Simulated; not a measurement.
# CrO2: which magnetic order is lowest

A self-consistent run ends on one state, which hangs on the start. Several orders of CrO2 are therefore started and their energies compared.

Calculated with an electronic-structure code; PBE with U = 3.5 eV on Cr d; plane-wave spin-polarised DFT, collinear, PAW, self-consistent single point; PAW set soft_1.

This is a report of a sequence of runs, with most program output left out.

## (1) Starting point

The structure is tetragonal, space group P4_2/mnm (No. 136). The conventional cell has a = 4.421 Å, b = 4.421 Å, c = 2.917 Å, α = 90.00°, β = 90.00°, γ = 90.00°. Nearest to Cr lie 6 O at 1.88 to 1.92 Å. O has 3 Cr at 1.88 to 1.92 Å nearest. Farther neighbours and most contacts between anions are not listed.

## (2) Start 1: ferro ++

The first start has every moment pointing the same way.

input.yaml

```yaml
crystal:
  lattice:
    - [4.421, 0.0, 0.0]
    - [0.0, 4.421, 0.0]
    - [0.0, 0.0, 2.917]
  atoms:
    - { symbol: Cr, position: [0.0, 0.0, 0.0], spin: 3.0 }
    - { symbol: Cr, position: [0.5, 0.5, 0.5], spin: 3.0 }
    - { symbol: O, position: [0.301, 0.301, 0.0] }
    - { symbol: O, position: [0.199, 0.801, 0.5] }
    - { symbol: O, position: [0.699, 0.699, 0.0] }
    - { symbol: O, position: [0.801, 0.199, 0.5] }
magnetization:
  spin_polarized: true
kpoints:
  mp_grid: { grid: [8, 8, 8] }
hamiltonian:
  xc: pbe
  hubbard:
    sites: [{ species: Cr, l: d, u_eff: 3.5 }]
    projectors: ortho-atomic
  pseudopotentials: { kind: paw, paw: { folder: soft_1 } }
scf:
  occupations: { method: fermi_dirac, width: 0.05 }
checkpoint:
  write: ground.run
  compress: false
  write_wavefunctions: false
  write_every: 100000
```

Started as:

```sh
> dft run input.yaml --threads 4 --pin off --max-ram 15360MiB --backend cpu --events-out ev --progress --plain --runs-dir out
```

Elapsed: 5.7 s, on 4 threads of Arm Neoverse V2, shared host; peak memory 0.55 GiB; 20 s of CPU time.

Site moment by atom:

```csv
atom,site moment (μB)
Cr1,1.98
Cr2,1.98
O3,-0.22
O4,-0.22
O5,-0.22
O6,-0.22
```

The run ends ferromagnetic, with moments up to 1.98 μB.

## (3) Order 2, typed as antiferro q=(0,1/2,1/2) +−+−

Wavevectors q are in fractions of the reciprocal vectors of the first cell as typed.

Opposed moments come next; the k mesh has the same density, so that energies compare.

The shells start from the occupation matrices of the lowest run so far, in the hope that the orders share one orbital state.

This order needs a doubled cell of 12 atoms.

input.yaml

```yaml
crystal:
  lattice:
    - [4.421, 0.0, 0.0]
    - [0.0, 8.842, 0.0]
    - [0.0, 4.421, 2.917]
  atoms:
    - { symbol: Cr, position: [0.0, 0.0, 0.0], spin: 3.0 }
    - { symbol: Cr, position: [0.0, 0.5, 0.0], spin: -3.0 }
    - { symbol: Cr, position: [0.5, 0.0, 0.5], spin: 3.0 }
    - { symbol: Cr, position: [0.5, 0.5, 0.5], spin: -3.0 }
    - { symbol: O, position: [0.301, 0.1505, 0.0] }
    - { symbol: O, position: [0.301, 0.6505, 0.0] }
    - { symbol: O, position: [0.199, 0.1505, 0.5] }
    - { symbol: O, position: [0.199, 0.6505, 0.5] }
    - { symbol: O, position: [0.699, 0.3495, 0.0] }
    - { symbol: O, position: [0.699, 0.8495, 0.0] }
    - { symbol: O, position: [0.801, 0.8495, 0.5] }
    - { symbol: O, position: [0.801, 0.3495, 0.5] }
magnetization:
  spin_polarized: true
kpoints:
  mp_grid: { grid: [8, 4, 8] }
hamiltonian:
  xc: pbe
  hubbard:
    occupation_matrices:
      a0_more:
        matrix:
          - [0.8135, 0.0, 0.0, 0.0, 0.2506]
          - [0.0, 0.6437, 0.24, 0.0, 0.0]
          - [0.0, 0.24, 0.6437, 0.0, 0.0]
          - [0.0, 0.0, 0.0, 0.6902, 0.0]
          - [0.2506, 0.0, 0.0, 0.0, 0.6011]
      a0_less:
        matrix:
          - [0.1511, 0.0, 0.0, 0.0, -0.0978]
          - [0.0, 0.2087, -0.0891, 0.0, 0.0]
          - [0.0, -0.0891, 0.2087, 0.0, 0.0]
          - [0.0, 0.0, 0.0, 0.1313, 0.0]
          - [-0.0978, 0.0, 0.0, 0.0, 0.2393]
      a1_more:
        matrix:
          - [0.8135, 0.0, 0.0, 0.0, -0.2506]
          - [0.0, 0.6437, -0.24, 0.0, 0.0]
          - [0.0, -0.24, 0.6437, 0.0, 0.0]
          - [0.0, 0.0, 0.0, 0.6902, 0.0]
          - [-0.2506, 0.0, 0.0, 0.0, 0.6011]
      a1_less:
        matrix:
          - [0.1511, 0.0, 0.0, 0.0, 0.0978]
          - [0.0, 0.2087, 0.0891, 0.0, 0.0]
          - [0.0, 0.0891, 0.2087, 0.0, 0.0]
          - [0.0, 0.0, 0.0, 0.1313, 0.0]
          - [0.0978, 0.0, 0.0, 0.0, 0.2393]
    sites:
      - { site: 0, l: d, u_eff: 3.5, starting_ns: [{ spin: up, occupation_matrix: a0_more }, { spin: down, occupation_matrix: a0_less }] }
      - { site: 1, l: d, u_eff: 3.5, starting_ns: [{ spin: up, occupation_matrix: a0_less }, { spin: down, occupation_matrix: a0_more }] }
      - { site: 2, l: d, u_eff: 3.5, starting_ns: [{ spin: up, occupation_matrix: a1_more }, { spin: down, occupation_matrix: a1_less }] }
      - { site: 3, l: d, u_eff: 3.5, starting_ns: [{ spin: up, occupation_matrix: a1_less }, { spin: down, occupation_matrix: a1_more }] }
    projectors: ortho-atomic
  pseudopotentials: { kind: paw, paw: { folder: soft_1 } }
scf:
  occupations: { method: fermi_dirac, width: 0.05 }
  lower_state_search: "off"
checkpoint:
  write: ground.run
  compress: false
  write_wavefunctions: false
  write_every: 100000
```

Elapsed: 19 s, on 4 threads; peak memory 1.3 GiB.

Site moment by atom:

```csv
atom,site moment (μB)
Cr1,1.80
Cr2,-1.80
Cr3,1.80
Cr4,-1.80
O5,-0.09
O6,0.09
O7,-0.09
O8,0.09
O9,0.09
O10,-0.09
O11,-0.09
O12,0.09
```

The run ends antiferromagnetic, with moments up to 1.80 μB, 68.2 meV an atom above the first run in free energy.

## (4) Run 3 (antiferro q=(1/2,1/2,1/2) +−+−)

The density is converged from the given moments; the state reached depends on that start.

The shells start from the occupation matrices of the lowest run so far, in the hope that the orders share one orbital state.

The cell is doubled to 12 atoms to hold this order.

This run holds the same structure in another cell (a 4.421 → 8.842 Å, b 8.842 → 6.252 Å, α 33.4 → 53.8°, β 90.0 → 33.4°, γ 90.0 → 45.0°).

input.yaml, the sections that differ from step 3:

```yaml
crystal:
  lattice:
    - [8.842, 0.0, 0.0]
    - [4.421, 4.421, 0.0]
    - [4.421, 0.0, 2.917]
  atoms:
    - { symbol: Cr, position: [0.0, 0.0, 0.0], spin: 3.0 }
    - { symbol: Cr, position: [0.5, 0.0, 0.0], spin: -3.0 }
    - { symbol: Cr, position: [0.75, 0.5, 0.5], spin: 3.0 }
    - { symbol: Cr, position: [0.25, 0.5, 0.5], spin: -3.0 }
    - { symbol: O, position: [0.0, 0.301, 0.0] }
    - { symbol: O, position: [0.5, 0.301, 0.0] }
    - { symbol: O, position: [0.449, 0.801, 0.5] }
    - { symbol: O, position: [0.949, 0.801, 0.5] }
    - { symbol: O, position: [0.0, 0.699, 0.0] }
    - { symbol: O, position: [0.5, 0.699, 0.0] }
    - { symbol: O, position: [0.051, 0.199, 0.5] }
    - { symbol: O, position: [0.551, 0.199, 0.5] }
kpoints:
  mp_grid: { grid: [4, 8, 8] }
# magnetization, hamiltonian, scf, checkpoint: as in step 3
```

It took 11 s on 4 threads; peak memory 0.77 GiB; 43 s of CPU time.

Site moment by atom:

```csv
atom,site moment (μB)
Cr1,1.81
Cr2,-1.81
Cr3,1.81
Cr4,-1.81
O5,-0.09
O6,0.09
O7,-0.09
O8,0.09
O9,-0.09
O10,0.09
O11,-0.09
O12,0.09
```

The run ends antiferromagnetic, with moments up to 1.81 μB, 66.7 meV an atom above the first run in free energy.

## (5) Start 4: antiferro q=(0,1/2,0) +−+−

A self-consistent run from these starting moments shows which magnetic state they lead to.

To compare like with like, the orbital state of the lowest run so far is carried over.

The cell is doubled to 12 atoms to hold this order.

This run holds the same structure in another cell (a 8.842 → 4.421 Å, b 6.252 → 8.842 Å, c 5.297 → 2.917 Å, α 53.8 → 90.0°, β 33.4 → 90.0°, γ 45.0 → 90.0°).

input.yaml, the sections that differ from step 4:

```yaml
crystal:
  lattice:
    - [4.421, 0.0, 0.0]
    - [0.0, 8.842, 0.0]
    - [0.0, 0.0, 2.917]
  atoms:
    - { symbol: Cr, position: [0.0, 0.0, 0.0], spin: 3.0 }
    - { symbol: Cr, position: [0.0, 0.5, 0.0], spin: -3.0 }
    - { symbol: Cr, position: [0.5, 0.25, 0.5], spin: 3.0 }
    - { symbol: Cr, position: [0.5, 0.75, 0.5], spin: -3.0 }
    - { symbol: O, position: [0.301, 0.1505, 0.0] }
    - { symbol: O, position: [0.301, 0.6505, 0.0] }
    - { symbol: O, position: [0.199, 0.4005, 0.5] }
    - { symbol: O, position: [0.199, 0.9005, 0.5] }
    - { symbol: O, position: [0.699, 0.3495, 0.0] }
    - { symbol: O, position: [0.699, 0.8495, 0.0] }
    - { symbol: O, position: [0.801, 0.0995, 0.5] }
    - { symbol: O, position: [0.801, 0.5995, 0.5] }
kpoints:
  mp_grid: { grid: [8, 4, 8] }
# magnetization, hamiltonian, scf, checkpoint: as in step 4
```

Elapsed: 25 s, on 4 threads; peak memory 1.1 GiB; 98 s of CPU time.

The run ends antiferromagnetic, with moments up to 1.90 μB, 44.6 meV an atom above the first run in free energy.

## (6) Start 5: antiferro +−

The shells start from the occupation matrices of the lowest run so far, in the hope that the orders share one orbital state.

input.yaml

```yaml
crystal:
  lattice:
    - [4.421, 0.0, 0.0]
    - [0.0, 4.421, 0.0]
    - [0.0, 0.0, 2.917]
  atoms:
    - { symbol: Cr, position: [0.0, 0.0, 0.0], spin: 3.0 }
    - { symbol: Cr, position: [0.5, 0.5, 0.5], spin: -3.0 }
    - { symbol: O, position: [0.301, 0.301, 0.0] }
    - { symbol: O, position: [0.199, 0.801, 0.5] }
    - { symbol: O, position: [0.699, 0.699, 0.0] }
    - { symbol: O, position: [0.801, 0.199, 0.5] }
magnetization:
  spin_polarized: true
kpoints:
  mp_grid: { grid: [8, 8, 8] }
hamiltonian:
  xc: pbe
  hubbard:
    occupation_matrices:
      a0_more:
        matrix:
          - [0.8135, 0.0, 0.0, 0.0, 0.2506]
          - [0.0, 0.6437, 0.24, 0.0, 0.0]
          - [0.0, 0.24, 0.6437, 0.0, 0.0]
          - [0.0, 0.0, 0.0, 0.6902, 0.0]
          - [0.2506, 0.0, 0.0, 0.0, 0.6011]
      a0_less:
        matrix:
          - [0.1511, 0.0, 0.0, 0.0, -0.0978]
          - [0.0, 0.2087, -0.0891, 0.0, 0.0]
          - [0.0, -0.0891, 0.2087, 0.0, 0.0]
          - [0.0, 0.0, 0.0, 0.1313, 0.0]
          - [-0.0978, 0.0, 0.0, 0.0, 0.2393]
      a1_more:
        matrix:
          - [0.8135, 0.0, 0.0, 0.0, -0.2506]
          - [0.0, 0.6437, -0.24, 0.0, 0.0]
          - [0.0, -0.24, 0.6437, 0.0, 0.0]
          - [0.0, 0.0, 0.0, 0.6902, 0.0]
          - [-0.2506, 0.0, 0.0, 0.0, 0.6011]
      a1_less:
        matrix:
          - [0.1511, 0.0, 0.0, 0.0, 0.0978]
          - [0.0, 0.2087, 0.0891, 0.0, 0.0]
          - [0.0, 0.0891, 0.2087, 0.0, 0.0]
          - [0.0, 0.0, 0.0, 0.1313, 0.0]
          - [0.0978, 0.0, 0.0, 0.0, 0.2393]
    sites:
      - { site: 0, l: d, u_eff: 3.5, starting_ns: [{ spin: up, occupation_matrix: a0_more }, { spin: down, occupation_matrix: a0_less }] }
      - { site: 1, l: d, u_eff: 3.5, starting_ns: [{ spin: up, occupation_matrix: a1_less }, { spin: down, occupation_matrix: a1_more }] }
    projectors: ortho-atomic
  pseudopotentials: { kind: paw, paw: { folder: soft_1 } }
scf:
  occupations: { method: fermi_dirac, width: 0.05 }
  lower_state_search: "off"
checkpoint:
  write: ground.run
  compress: false
  write_wavefunctions: false
  write_every: 100000
```

Run time: 8.6 s. Hardware: 4 threads; peak memory 0.6 GiB.

The run ends antiferromagnetic, with moments up to 1.71 μB, 92.0 meV an atom above the first run in free energy.

## (7) Order 6, typed as antiferro q=(1/2,1/2,0) +−+−

The shells start from the occupation matrices of the lowest run so far, in the hope that the orders share one orbital state.

The cell is doubled to 12 atoms to hold this order.

Changes to input.yaml since step 6:

```diff
@@ -2,4 +2,4 @@
   lattice:
-    - [4.421, 0.0, 0.0]
-    - [0.0, 4.421, 0.0]
+    - [8.842, 0.0, 0.0]
+    - [4.421, 4.421, 0.0]
     - [0.0, 0.0, 2.917]
@@ -7,6 +7,12 @@
     - { symbol: Cr, position: [0.0, 0.0, 0.0], spin: 3.0 }
+    - { symbol: Cr, position: [0.5, 0.0, 0.0], spin: -3.0 }
+    - { symbol: Cr, position: [0.0, 0.5, 0.5], spin: 3.0 }
     - { symbol: Cr, position: [0.5, 0.5, 0.5], spin: -3.0 }
-    - { symbol: O, position: [0.301, 0.301, 0.0] }
+    - { symbol: O, position: [0.0, 0.301, 0.0] }
+    - { symbol: O, position: [0.5, 0.301, 0.0] }
+    - { symbol: O, position: [0.699, 0.801, 0.5] }
     - { symbol: O, position: [0.199, 0.801, 0.5] }
-    - { symbol: O, position: [0.699, 0.699, 0.0] }
+    - { symbol: O, position: [0.0, 0.699, 0.0] }
+    - { symbol: O, position: [0.5, 0.699, 0.0] }
+    - { symbol: O, position: [0.301, 0.199, 0.5] }
     - { symbol: O, position: [0.801, 0.199, 0.5] }
@@ -15,3 +21,3 @@
 kpoints:
-  mp_grid: { grid: [8, 8, 8] }
+  mp_grid: { grid: [4, 8, 8] }
 hamiltonian:
@@ -50,3 +56,5 @@
       - { site: 0, l: d, u_eff: 3.5, starting_ns: [{ spin: up, occupation_matrix: a0_more }, { spin: down, occupation_matrix: a0_less }] }
-      - { site: 1, l: d, u_eff: 3.5, starting_ns: [{ spin: up, occupation_matrix: a1_less }, { spin: down, occupation_matrix: a1_more }] }
+      - { site: 1, l: d, u_eff: 3.5, starting_ns: [{ spin: up, occupation_matrix: a0_less }, { spin: down, occupation_matrix: a0_more }] }
+      - { site: 2, l: d, u_eff: 3.5, starting_ns: [{ spin: up, occupation_matrix: a1_more }, { spin: down, occupation_matrix: a1_less }] }
+      - { site: 3, l: d, u_eff: 3.5, starting_ns: [{ spin: up, occupation_matrix: a1_less }, { spin: down, occupation_matrix: a1_more }] }
     projectors: ortho-atomic
```

Wall time 18 s (4 threads); peak memory 1.1 GiB; 69 s of CPU time.

The run ends antiferromagnetic, with moments up to 1.89 μB, 65.4 meV an atom above the first run in free energy.

## (8) Energies of the orders

Lowest of the starts tried; no proof of the ground state. Ranking, by row:

```csv
typed order,final state,order kept,energy over the lowest (meV an atom),energy (meV a magnetic atom),largest moment (μB),net moment (μB a cell),atoms
ferro ++,ferromagnetic,yes,0,0,1.983,4,6
"antiferro q=(0,1/2,0) +-+-",antiferromagnetic,yes,44.6,133.8,1.899,0,12
"antiferro q=(1/2,1/2,0) +-+-",antiferromagnetic,yes,65.41,196.2,1.892,0,12
"antiferro q=(1/2,1/2,1/2) +-+-",antiferromagnetic,yes,66.7,200.1,1.806,0,12
"antiferro q=(0,1/2,1/2) +-+-",antiferromagnetic,yes,68.21,204.6,1.802,0,12
antiferro +-,antiferromagnetic,yes,92.03,276.1,1.713,0,6
```

## (9) Check by the couplings

Couplings from a run on the lowest state (constrained moments), the nearest shells, then any above a tenth of the largest J:

```csv
pair,distance (Å),mean J (meV),range within the shell (meV)
Cr–Cr,2.92,17.6,0
Cr–Cr,3.45,14.4,0
Cr–Cr,4.42,1.45,0
Cr–Cr,5.30,0.837,0
Cr–Cr,5.38,-0.139,0
Cr–Cr,5.83,-0.501,0
Cr–Cr,6.25,-0.729,0.27
Cr–Cr,6.90,-0.00156,0
```

With E = −Σ J e·e over ordered pairs, summed pair by pair out to 10.68 Å, the orders cost (meV a magnetic atom):

```csv
typed order,self-consistent,from the couplings
ferro ++,0.0,0.0
"antiferro q=(0,1/2,0) +-+-",133.8,122.1
"antiferro q=(1/2,1/2,0) +-+-",196.2,139.2
"antiferro q=(1/2,1/2,1/2) +-+-",200.1,196.1
"antiferro q=(0,1/2,1/2) +-+-",204.6,192.4
antiferro +-,276.1,228.5
```

## (10) Results

| Quantity | Value |
| --- | --- |
| lowest state found | ferromagnetic (typed ferro ++) |
| largest site moment in that state | 1.98 μB |
| net moment a cell in that state | 4 μB |
| next state | antiferromagnetic, 134 meV a magnetic atom higher |

In words: Of the runs that finished, the ferromagnetic state from the start «ferro ++» lies lowest, with moments up to 1.98 μB, 134 meV a magnetic atom below the next, an antiferromagnetic state. The couplings rank the orders otherwise than the self-consistent runs; why was not tested.

What this leaves open: Only free energies at a smearing of 0.05 eV are compared; with states at the Fermi level the differences shift at zero width. Only 6 distinct collinear end states were compared; further patterns, canted and longer-period orders are not in the ranking. The cell is a database entry; whether it is the phase that this substance takes at low temperature was not checked, so the results belong to this structure alone. This state has no gap, for one spin at least. Whether the real crystal is a metal was not checked: correlation or a distortion that this level or cell lacks can open a gap in such compounds, and a U can create order in a metal.

[Logs and program files are shortened in this print: banners, set-up blocks, solver, clock and traceback lines can be left out without a mark of their own.]

[Logs are printed without paths, hosts, clocks, repeated set-up lines and the standing remarks that a program may print on its own settings, such as how far it seeks lower states.]

[Hosts, paths, dates, database ids (printed as entryN), source tags and the programs' standing remarks are cut or masked in the printed files.]

[Where a cell is said to come from a database of computed structures, the database is the Materials Project.]
